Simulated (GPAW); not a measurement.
# Si K ELNES/XANES of Sc on a Y site in YSi2Rh3 from DFT, part 2 of 3

What would an atomic-resolution core-loss or X-ray measurement see at and around this defect? System: Sc on a Y site in YSi2Rh3.

GPAW 26.7.0; X-ray absorption from dipole matrix elements to empty bands, plane-wave PAW PBE.

So far. Step 3 (The field without a hole): The mesh shows no gap, so the system is treated as a metal and the core electron is put at the Fermi level (neutral cell).

## (5) Spectrum with XCH, Sc atom 10

The holes are 6.6 Å apart. In GPAW the data set carries the hole's charge, so charge=0 means a charged cell and charge=-1 a neutral one. The excited electron is kept in the cell, where it fills the lowest empty states and screens the hole. After the field has converged, empty bands are computed with the density fixed and the dipole matrix elements are summed.

The absorber has 6 Si at 3.00 Å, 6 Rh at 3.28 Å, 6 Rh at 3.35 Å and 2 Y at 3.59 Å (20-fold; the defect atom itself).

xas.py reads:

```python
import numpy as np
from ase import Atoms
from ase.parallel import parprint, paropen
from gpaw import GPAW, PW, FermiDirac, Mixer, MixerDif, setup_paths
from gpaw.test import gen
setup_paths.insert(0, '.')
gen('Sc', name='fch1s', xcname='PBE', corehole=(1, 0, 1), write_xml=True)
from gpaw.mpi import world
world.barrier()

atoms = Atoms('Rh9ScY2Si6',
    cell=[[5.47193771, 0, 3.60373789],
     [-2.73596885, 4.73883706, 3.60373789],
     [-2.73596885, -4.73883706, 3.60373789]],
    scaled_positions=[[0.5, 0, 0],
     [0.8466679, 0.3458214, 0.3458214],
     [0.1533321, 0.6541786, 0.6541786],
     [0.3458221, 0.3458224, 0.846668],
     [0.6541779, 0.6541776, 0.153332],
     [0, 0, 0.5],
     [0, 0.5, 0],
     [0.3458221, 0.846668, 0.3458224],
     [0.6541779, 0.153332, 0.6541776],
     [0, 0, 0],
     [0.3320991, 0.3320991, 0.3320991],
     [0.6679009, 0.6679009, 0.6679009],
     [0, 0.3167463, 0.6832537],
     [0.3167448, 0.6832551, 0.0000009],
     [0.6832552, 0.9999991, 0.3167449],
     [0.3167448, 0.0000009, 0.6832551],
     [0.6832552, 0.3167449, 0.9999991],
     [0, 0.6832537, 0.3167463]],
    pbc=True)
atoms.calc = calc = GPAW(legacy_gpaw=True, mode=PW(400, force_complex_dtype=True), xc='PBE', setups={9: 'fch1s'},
    kpts={'size': (3, 3, 3), 'gamma': True}, occupations=FermiDirac(0.1),
    charge=-1, mixer=Mixer(0.1, 5, 50), maxiter=150,
    convergence={'density': 0.0001, 'eigenstates': 1e-6}, txt='scf.txt')
energy = atoms.get_potential_energy() + calc.get_reference_energy()
ef = calc.get_fermi_level()
out = dict(energy=energy, fermi=ef, forces=atoms.get_forces().tolist())
parprint(f'all-electron energy {energy:.4f} eV, Fermi level {ef:.4f} eV')
ev = np.array([[calc.get_eigenvalues(k, s) for k in range(len(calc.get_ibz_k_points()))] for s in range(calc.get_number_of_spins())])
out['homo'], out['lumo'], out['counts'] = ev[ev < ef].max(), ev[ev > ef].min(), sorted(set((ev < ef).sum((0, 2)).tolist()))
out['filled'] = (ev[:, 0] < ef).sum(1).tolist()

from ase.units import Ha
from gpaw.xas import dipole_matrix_elements
nb = int(calc.get_number_of_electrons() / 2) + 192
top, nb = nb, nb + 8 + nb // 12
nscf = calc.fixed_density(kpts={'size': (4, 4, 4), 'gamma': True}, nbands=nb,
    convergence={'bands': top, 'eigenstates': 5e-3}, maxiter=60, txt='nscf.txt')
cell = atoms.cell.array
ops = [cell.T @ U.T @ np.linalg.inv(cell.T) for U in nscf.wfs.kd.symmetry.op_scc]
E = np.arange(-6, 28, 0.1)
fwhm = np.interp(E, [4, 25], [0.9, 3.5])
Y, X, zero, highest = 0, 0, 1e9, 1e9
for spin in range(nscf.get_number_of_spins()):
    wfs = nscf.wfs
    mine = wfs.bd.get_slice()  # this rank's bands
    A = dipole_matrix_elements(wfs.setups[9])
    eps = np.zeros((wfs.kd.nibzkpts, nb))
    d = np.zeros((3, A.shape[1], wfs.kd.nibzkpts, nb), complex)
    for kpt in wfs.kpt_u:
        if kpt.s == spin and 9 in kpt.P_ani:
            eps[kpt.k, mine] = kpt.eps_n * Ha
            d[:, :, kpt.k, mine] = (kpt.weight * wfs.nspins / 2) ** 0.5 * np.inner(A, kpt.P_ani[9])
    world.sum(eps)
    world.sum(d)
    T = np.einsum('amkn,bmkn->abkn', d, d.conj()).real
    T = sum(np.einsum('ai,ijkn,bj->abkn', R, T, R) for R in ops) / len(ops)
    empty = eps > ef
    zero, highest = min(zero, eps[empty].min()), min(highest, eps[:, top - 1].min())
    lines = [(eps, T, empty)] if spin == 0 else lines + [(eps, T, empty)]
for eps, T, empty in lines:
    f = np.einsum('aakn->akn', T).reshape(3, -1)
    x = eps.ravel() - zero
    w = np.interp(x, E, fwhm) / 2.35482
    g = np.exp(-0.5 * ((E[:, None] - x) / w) ** 2) / (w * (2 * np.pi) ** 0.5)
    Y = Y + (f * empty.ravel()) @ g.T
    X = X + (f * ~empty.ravel()) @ g.T
out.update(E=E.round(2).tolist(), xas=Y.tolist(), xes=X.tolist(), zero=zero, valid=highest - zero, nk=len(eps), nb=nb)
for i in range(0, len(E), 10):
    parprint(f'{E[i]:7.2f}', *(f'{v:10.3e}' for v in Y[:, i]))
import json
with paropen('out.json', 'w') as f:
    json.dump(out, f)
```

Run with:

```
$ OMP_NUM_THREADS=1 mpirun -n 4 gpaw python xas.py
```

Numbers of over 12 decimals in the logs are rounded to 6 here.

What it wrote:

```text
Input parameters:
  charge: -1
  convergence: {density: 0.0001,
                eigenstates: 1e-06}
  kpts: {gamma: True,
         size: (3, 3, 3)}
  maxiter: 150
  mixer: {backend: pulay,
          beta: 0.1,
          method: separate,
          nmaxold: 5,
          weight: 50}
  mode: {ecut: 400.0,
         force_complex_dtype: True,
         name: pw}
  occupations: {fixmagmom: False,
[...]
2. axis:    yes   -2.735969    4.738837    3.603738    32     0.2043
  3. axis:    yes   -2.735969   -4.738837    3.603738    32     0.2043

  Lengths:   6.552025   6.552025   6.552025
  Angles:   92.649081  92.649081  92.649081

Effective grid spacing dv^(1/3) = 0.2045

iter:   1  -137.653599   +2.89       c
iter:   2  -137.594132   +1.22       c
iter:   3  -137.591767c  +0.48       c
iter:   4  -137.592115c  +0.02       c
iter:   5  -137.592418c  -0.32       c

Errorcode: 42
[key lines of the parts left out:]
Converged after 21 iterations.
Dipole moment: (0.000000, -0.000000, 0.000000) |e|*Ang
Free energy:   -139.668889
Fermi level: 10.17310
```

The job ended after 2.9 min (4 MPI ranks of Intel Xeon Platinum 8488C (Sapphire Rapids), shared host; peak memory 0.63 GiB).

The run ended with an error.

The program stopped, so this step gives no result.

## (6) Cell without a hole, the energy reference

The absorbing element, whose data set is made anew, changes for the next run, so it gets a reference energy of its own.

scf.py reads:

```python
import numpy as np
from ase import Atoms
from ase.parallel import parprint, paropen
from gpaw import GPAW, PW, FermiDirac, Mixer, MixerDif, setup_paths
from gpaw.test import gen
setup_paths.insert(0, '.')
gen('Si', name='nch1s', xcname='PBE', corehole=(1, 0, 0), write_xml=True)
from gpaw.mpi import world
world.barrier()

atoms = Atoms('Rh9ScY2Si6',
    cell=[[5.47193771, 0, 3.60373789],
     [-2.73596885, 4.73883706, 3.60373789],
     [-2.73596885, -4.73883706, 3.60373789]],
    scaled_positions=[[0.5, 0, 0],
     [0.8466679, 0.3458214, 0.3458214],
     [0.1533321, 0.6541786, 0.6541786],
     [0.3458221, 0.3458224, 0.846668],
     [0.6541779, 0.6541776, 0.153332],
     [0, 0, 0.5],
     [0, 0.5, 0],
     [0.3458221, 0.846668, 0.3458224],
     [0.6541779, 0.153332, 0.6541776],
     [0, 0, 0],
     [0.3320991, 0.3320991, 0.3320991],
     [0.6679009, 0.6679009, 0.6679009],
     [0, 0.3167463, 0.6832537],
     [0.3167448, 0.6832551, 0.0000009],
     [0.6832552, 0.9999991, 0.3167449],
     [0.3167448, 0.0000009, 0.6832551],
     [0.6832552, 0.3167449, 0.9999991],
     [0, 0.6832537, 0.3167463]],
    pbc=True)
atoms.calc = calc = GPAW(legacy_gpaw=True, mode=PW(400, force_complex_dtype=True), xc='PBE', setups={13: 'nch1s'},
    kpts={'size': (3, 3, 3), 'gamma': True}, occupations=FermiDirac(0.1),
    charge=0, mixer=Mixer(0.1, 5, 50), maxiter=150,
    convergence={'density': 0.0001, 'eigenstates': 1e-6}, txt='scf.txt')
energy = atoms.get_potential_energy() + calc.get_reference_energy()
ef = calc.get_fermi_level()
out = dict(energy=energy, fermi=ef, forces=atoms.get_forces().tolist())
parprint(f'all-electron energy {energy:.4f} eV, Fermi level {ef:.4f} eV')
ev = np.array([[calc.get_eigenvalues(k, s) for k in range(len(calc.get_ibz_k_points()))] for s in range(calc.get_number_of_spins())])
out['homo'], out['lumo'], out['counts'] = ev[ev < ef].max(), ev[ev > ef].min(), sorted(set((ev < ef).sum((0, 2)).tolist()))
out['filled'] = (ev[:, 0] < ef).sum(1).tolist()
import json
with paropen('out.json', 'w') as f:
    json.dump(out, f)
```

Run with:

```
$ OMP_NUM_THREADS=1 mpirun -n 4 gpaw python scf.py
```

What it wrote:

```text
Input parameters:
  convergence: {density: 0.0001,
                eigenstates: 1e-06}
  kpts: {gamma: True,
         size: (3, 3, 3)}
  maxiter: 150
  mixer: {backend: pulay,
          beta: 0.1,
          method: separate,
          nmaxold: 5,
          weight: 50}
  mode: {ecut: 400.0,
         force_complex_dtype: True,
         name: pw}
  occupations: {fixmagmom: False,
                name: fermi-dirac,
[...]
3s(2) :    -0.397334     1.109262
*s    :     0.602666
3p(2) :    -0.149969     1.005769
*p    :     0.850031
*d    :     0.000000
--------------------------------

Diagonalizing with gridspacing h=0.050

state   all-electron     PAW
-------------------------------
3s:      -0.397334    -0.397486
3p:      -0.149969    -0.150100
*d:                    0.031888
*f:                    0.068154
-------------------------------
all-electron energy -1423630.3039 eV, Fermi level 10.2620 eV
[key lines of the parts left out:]
Converged after 22 iterations.
Dipole moment: (-0.000000, 0.000000, 0.000000) |e|*Ang
Free energy:   -128.899143
Fermi level: 10.26202
```

Wall time 65 s (4 MPI ranks); peak memory 0.39 GiB.

Reference energy: -1423630.304 eV with the cores included.

## (7) Spectrum with XCH, Si atom 14

The holes are 6.6 Å apart. The excited electron is kept in the cell, where it fills the lowest empty states and screens the hole. After the field has converged, empty bands are computed with the density fixed and the dipole matrix elements are summed.

The absorber has 2 Rh at 2.35 Å, 2 Rh at 2.41 Å and 2 Rh at 2.46 Å (distorted trigonal prismatic; 3.0 Å from the defect atom).

xas.py, as its differences from that of step 5:

```diff
@@ -6,3 +6,3 @@
 setup_paths.insert(0, '.')
-gen('Sc', name='fch1s', xcname='PBE', corehole=(1, 0, 1), write_xml=True)
+gen('Si', name='fch1s', xcname='PBE', corehole=(1, 0, 1), write_xml=True)
 from gpaw.mpi import world
@@ -33,3 +33,3 @@
     pbc=True)
-atoms.calc = calc = GPAW(legacy_gpaw=True, mode=PW(400, force_complex_dtype=True), xc='PBE', setups={9: 'fch1s'},
+atoms.calc = calc = GPAW(legacy_gpaw=True, mode=PW(400, force_complex_dtype=True), xc='PBE', setups={13: 'fch1s'},
     kpts={'size': (3, 3, 3), 'gamma': True}, occupations=FermiDirac(0.1),
@@ -59,3 +59,3 @@
     mine = wfs.bd.get_slice()  # this rank's bands
-    A = dipole_matrix_elements(wfs.setups[9])
+    A = dipole_matrix_elements(wfs.setups[13])
     eps = np.zeros((wfs.kd.nibzkpts, nb))
@@ -63,5 +63,5 @@
     for kpt in wfs.kpt_u:
-        if kpt.s == spin and 9 in kpt.P_ani:
+        if kpt.s == spin and 13 in kpt.P_ani:
             eps[kpt.k, mine] = kpt.eps_n * Ha
-            d[:, :, kpt.k, mine] = (kpt.weight * wfs.nspins / 2) ** 0.5 * np.inner(A, kpt.P_ani[9])
+            d[:, :, kpt.k, mine] = (kpt.weight * wfs.nspins / 2) ** 0.5 * np.inner(A, kpt.P_ani[13])
     world.sum(eps)
```

Run with:

```
$ OMP_NUM_THREADS=1 mpirun -n 4 gpaw python xas.py
```

What it wrote:

```text
Input parameters:
  charge: -1
  convergence: {density: 0.0001,
                eigenstates: 1e-06}
  kpts: {gamma: True,
         size: (3, 3, 3)}
  maxiter: 150
  mixer: {backend: pulay,
          beta: 0.1,
          method: separate,
          nmaxold: 5,
          weight: 50}
  mode: {ecut: 400.0,
         force_complex_dtype: True,
         name: pw}
  occupations: {fixmagmom: False,
                name: fermi-dirac,
                width: 0.1}
  setups: {13: fch1s}
  xc: PBE

Initialize ...

[... PAW data sets ...]

Reference energy: -1421640.131943  # eV

Spin-paired calculation

[... convergence settings ...]
Symmetries present (total): 1
  [... symmetry matrices ...]

27 k-points: 3 x 3 x 3 Monkhorst-Pack grid
14 k-points in the irreducible part of the Brillouin zone
       k-points in crystal coordinates                weights
   0:     0.00000000    0.00000000    0.00000000          1/27
   1:     0.00000000    0.00000000    0.33333333          2/27
   2:     0.00000000    0.33333333   -0.33333333          2/27
   3:     0.00000000    0.33333333    0.00000000          2/27
   4:     0.00000000    0.33333333    0.33333333          2/27
   5:     0.33333333   -0.33333333   -0.33333333          2/27
   6:     0.33333333   -0.33333333    0.00000000          2/27
   7:     0.33333333   -0.33333333    0.33333333          2/27
   8:     0.33333333    0.00000000   -0.33333333          2/27
   9:     0.33333333    0.00000000    0.00000000          2/27
          ...
  13:     0.33333333    0.33333333    0.33333333          2/27

Wave functions: Plane wave expansion
  Cutoff energy: 400.000 eV
  Number of coefficients (min, max): 5080, 5141
  Pulay-stress correction: 0.000000 eV/Ang^3 (de/decut=0.000000)
  Using FFTW library
  Wavefunction extrapolation:
    Improved wavefunction reuse through dual PAW basis

Occupation numbers: Fermi-Dirac:
  width: 0.1000  # eV

Eigensolver
   Davidson(niter=2)

Densities:
  Coarse grid: 32*32*32 grid
  Fine grid: 64*64*64 grid
  Total Charge: 0.000000

Density mixing:
  Method: separate
  Backend: pulay
  Linear mixing parameter: 0.1
  old densities: 5
  Width of damping distribution: 1.1
  Damping of long wavelength oscillations: 50

[... Hamiltonian set-up ...]
Number of atoms: 18
Number of atomic orbitals: 171
Number of bands in calculation: 120
Number of valence electrons: 193
Bands to converge: occupied

... initialized

Initializing position-dependent things.

Density initialized from atomic densities
Creating initial wave functions:
  120 bands from LCAO basis set

                  Si
                Y
              Rh
              Si    Rh
         Rh      Si   Rh
          SRh    Rh
               Y
        Si    Rh
             Si       Rh

           Rh
               Sc

Atomic positions and initial magnetic moments

Positions:
   0 Rh     2.735969    0.000000    1.801869    ( 0.0000,  0.0000,  0.0000)
   1 Rh     2.740601    0.000000    5.543669    ( 0.0000,  0.0000,  0.0000)
   2 Rh    -2.740601   -0.000000    5.267545    ( 0.0000,  0.0000,  0.0000)
   3 Rh    -1.370300   -2.373426    5.543675    ( 0.0000,  0.0000,  0.0000)
   4 Rh     1.370300    2.373426    5.267539    ( 0.0000,  0.0000,  0.0000)
   5 Rh    -1.367984   -2.369419    1.801869    ( 0.0000,  0.0000,  0.0000)
   6 Rh    -1.367984    2.369419    1.801869    ( 0.0000,  0.0000,  0.0000)
[...]
15 Si    -0.136159   -3.237830    3.603741    ( 0.0000,  0.0000,  0.0000)
  16 Si     0.136159   -3.237830    7.207473    ( 0.0000,  0.0000,  0.0000)
  17 Si    -2.735969    1.736819    3.603738    ( 0.0000,  0.0000,  0.0000)

Unit cell:
           periodic     x           y           z      points  spacing
  1. axis:    yes    5.471938    0.000000    3.603738    32     0.2043
  2. axis:    yes   -2.735969    4.738837    3.603738    32     0.2043
  3. axis:    yes   -2.735969   -4.738837    3.603738    32     0.2043

  Lengths:   6.552025   6.552025   6.552025
  Angles:   92.649081  92.649081  92.649081

Effective grid spacing dv^(1/3) = 0.2045

iter:   1  -150.029907
iter:   2  -143.394319   -0.49  -1.24
iter:   3  -139.420866   -1.01  -1.32
iter:   4  -138.842466   -1.47  -1.49
iter:   5  -138.744568   -1.72  -1.61
iter:   6  -138.673759   -1.60  -1.79
iter:   7  -138.499388   -2.31  -2.21
iter:   8  -138.489058   -3.33  -2.30
iter:   9  -138.478193c  -3.39  -2.41
iter:  10  -138.479043c  -3.63  -2.65
iter:  11  -138.479332c  -4.09  -2.87
iter:  12  -138.479364c  -4.37  -3.10
iter:  13  -138.479639c  -4.68  -3.36
iter:  14  -138.479573c  -5.38  -3.65
iter:  15  -138.479550c  -5.52  -3.71
iter:  16  -138.479529c  -6.16c -3.85
iter:  17  -138.479516c  -6.19c -3.93
iter:  18  -138.479502c  -6.38c -4.21c

Converged after 18 iterations.

Dipole moment: (-0.039051, 0.022580, -0.000019) |e|*Ang

Energy contributions relative to reference atoms: (reference = -1421640.131943)

Kinetic:        +69.326548
Potential:      -79.308933
External:        +0.000000
XC:            -127.395493
Entropy (-ST):   -0.286527
Local:           -0.958361
SIC:             +0.000000
--------------------------
Free energy:   -138.622765
Extrapolated:  -138.479502

Showing only first 2 kpts
 Kpt  Band  Eigenvalues  Occupancy
  0    94      9.77144    1.99181
  0    95      9.82329    1.98628
  0    96      9.98220    1.93454
  0    97     10.15582    1.67780

  1    94      9.52555    1.99930
  1    95     10.17826    1.61245
  1    96     10.36715    0.77245
[...]
Fermi level: 10.32083

No gap
No difference between direct/indirect transitions

Forces in eV/Ang:
  0 Rh   -0.04151   -0.21942   -0.30454
  1 Rh    0.03258    0.01736    0.07219
  2 Rh   -0.04732   -0.15917    0.05695
  3 Rh   -0.17110    0.06009    0.13100
  4 Rh   -0.13759    0.11813   -0.13100
  5 Rh    0.01907   -0.01101   -0.00000
  6 Rh    0.16926    0.14565    0.30454
[...]
15 Si    0.06125    0.32729    0.00999
 16 Si    0.12012   -0.06935   -0.00001
 17 Si   -0.25282   -0.21659   -0.00999
Scalar-relativistic atomic PBE calculation for Si (Silicon, Z=14)
Core hole in 1s state (1s occupation: 1.0)
450 radial gridpoints.
|------------------------------------------------|
|------------------------------------------------|
[... the atom generator's iteration count ...]

Energy contributions:
-------------------------
Kinetic:     +221.745190
XC:           -16.785200
Potential:   -426.372331
-------------------------
Total:       -221.412342

state      eigenvalue         ekin         rmax
-----------------------------------------------
1s^1.0 :   -71.206846    96.114624        0.072
2s^2.0 :    -6.491723    14.943914        0.433
2p^6.0 :    -4.995075    14.633345        0.356
3s^2.0 :    -0.832019     2.235437        1.584
3p^2.0 :    -0.528006     1.735896        1.752
-----------------------------------------------
(units: Bohr and Hartree)

Generating PAW setup
Kinetic energy of the core from tauc = 214.240136
Cutoffs:
rc(s)=2.000
rc(p)=2.000
rc(d)=2.000
rc(vbar)=1.800
rc(comp)=2.000
rc(nct)=2.000

Kinetic energy of the core states: 213.802523
Charge: 1.0
Core electrons: 9.0
Valence electrons: 4.0
Pseudo-core charge: 0.074419
Shape function alpha=2.500
Pseudo-electron charge 4.463919
state    eigenvalue         norm
--------------------------------
3s(2) :    -0.832019     1.189601
*s    :     0.167981
3p(2) :    -0.528006     1.005149
*p    :     0.471994
*d    :     0.000000
--------------------------------

Diagonalizing with gridspacing h=0.050

state   all-electron     PAW
-------------------------------
3s:      -0.832019    -0.832268
3p:      -0.528006    -0.528057
*d:                   -0.145245
*f:                   -0.019937
-------------------------------
all-electron energy -1421778.6114 eV, Fermi level 10.3208 eV
[...]
25.00  3.655e-06  3.770e-06  2.405e-06
  26.00  3.764e-06  3.820e-06  2.416e-06
  27.00  3.951e-06  3.950e-06  2.609e-06
```

It took 5.2 min on 4 MPI ranks; peak memory 0.81 GiB; 21 min of CPU time.

The Si K spectrum, Si atom 14, excited-electron core hole (neutral cell) (energy from the lowest empty level; intensity scaled to a mean of 1 over the first 20 eV):

```tsv
E (eV)	isotropic	ε ∥ x	ε ∥ y	ε ∥ z
-2.0	0.00	0.00	0.00	0.00
-1.4	0.00	0.00	0.00	0.00
-0.8	0.01	0.02	0.01	0.01
-0.2	0.27	0.32	0.24	0.25
0.4	0.94	1.14	1.09	0.60
1.0	1.14	1.25	1.49	0.67
1.6	1.03	1.02	1.22	0.85
2.2	1.18	1.27	1.44	0.83
2.8	1.47	1.64	1.78	0.97
3.4	1.79	2.33	2.01	1.03
4.0	2.00	2.64	2.35	1.02
4.6	1.70	1.90	2.30	0.91
5.2	1.30	1.41	1.73	0.75
5.8	0.90	0.97	1.12	0.61
6.4	0.78	0.84	0.86	0.63
7.0	0.79	0.83	0.79	0.75
7.6	0.86	0.77	0.71	1.09
8.2	1.02	0.76	0.67	1.62
8.8	1.11	0.74	0.64	1.96
9.4	1.09	0.69	0.60	1.99
10.0	1.04	0.66	0.56	1.90
10.6	0.98	0.66	0.55	1.73
11.2	0.92	0.70	0.60	1.45
11.8	0.84	0.73	0.67	1.11
12.4	0.77	0.73	0.73	0.84
13.0	0.73	0.71	0.76	0.72
13.6	0.73	0.71	0.78	0.71
14.2	0.76	0.72	0.80	0.74
14.8	0.77	0.74	0.79	0.77
15.4	0.77	0.75	0.77	0.79
16.0	0.77	0.76	0.73	0.81
16.6	0.78	0.76	0.70	0.87
17.2	0.80	0.76	0.70	0.93
17.8	0.82	0.78	0.72	0.95
18.4	0.84	0.82	0.77	0.92
19.0	0.85	0.89	0.83	0.82
19.6	0.85	0.95	0.90	0.70
20.2	0.83	0.98	0.94	0.58
20.8	0.80	0.97	0.95	0.49
21.4	0.76	0.92	0.93	0.44
22.0	0.73	0.86	0.89	0.43
22.6	0.70	0.80	0.84	0.44
23.2	0.67	0.76	0.80	0.45
23.8	0.65	0.73	0.76	0.46
24.4	0.64	0.71	0.74	0.47
25.0	0.63	0.71	0.73	0.47
25.6	0.64	0.72	0.73	0.46
26.2	0.65	0.74	0.74	0.47
26.8	0.67	0.76	0.76	0.49
27.4	0.70	0.78	0.78	0.53
```

Main maxima below 24 eV (height): 0.9 eV (1.15), 3.9 eV (2.02), 8.9 eV (1.12) and 19.3 eV (0.85). A K edge sees empty p states on the absorber.

The total-energy difference is 1851.69 eV. One term is added: -14.97 eV, since the hole is spin-paired here and a spin-polarised one costs that much less in the free atom (computed apart). The photon energy is then 1836.72 eV. The tabulated edge of the element is 1839 eV. The functional leaves an error of a few eV in such absolute values.

(Continued in part 3 of 3.)

[Banner, clock and machine lines of the logs are left out without a mark of their own.]

[Logs are printed without paths, hosts, clocks, repeated set-up lines and the standing remarks that a program may print on its own settings, such as how far it seeks lower states.]

[Hosts, paths, dates, database ids (printed as entryN), source tags and the programs' standing remarks are cut or masked in the printed files.]

[Lists of maxima count a maximum above −3 eV only where it reaches 4 % of the highest in the window and stands out from its surroundings by 2 % of it (1.5 % where it reaches 55 %); shoulders and weaker maxima are passed over, and of the rest the first, up to two pre-edge ones and the few strongest are named.]
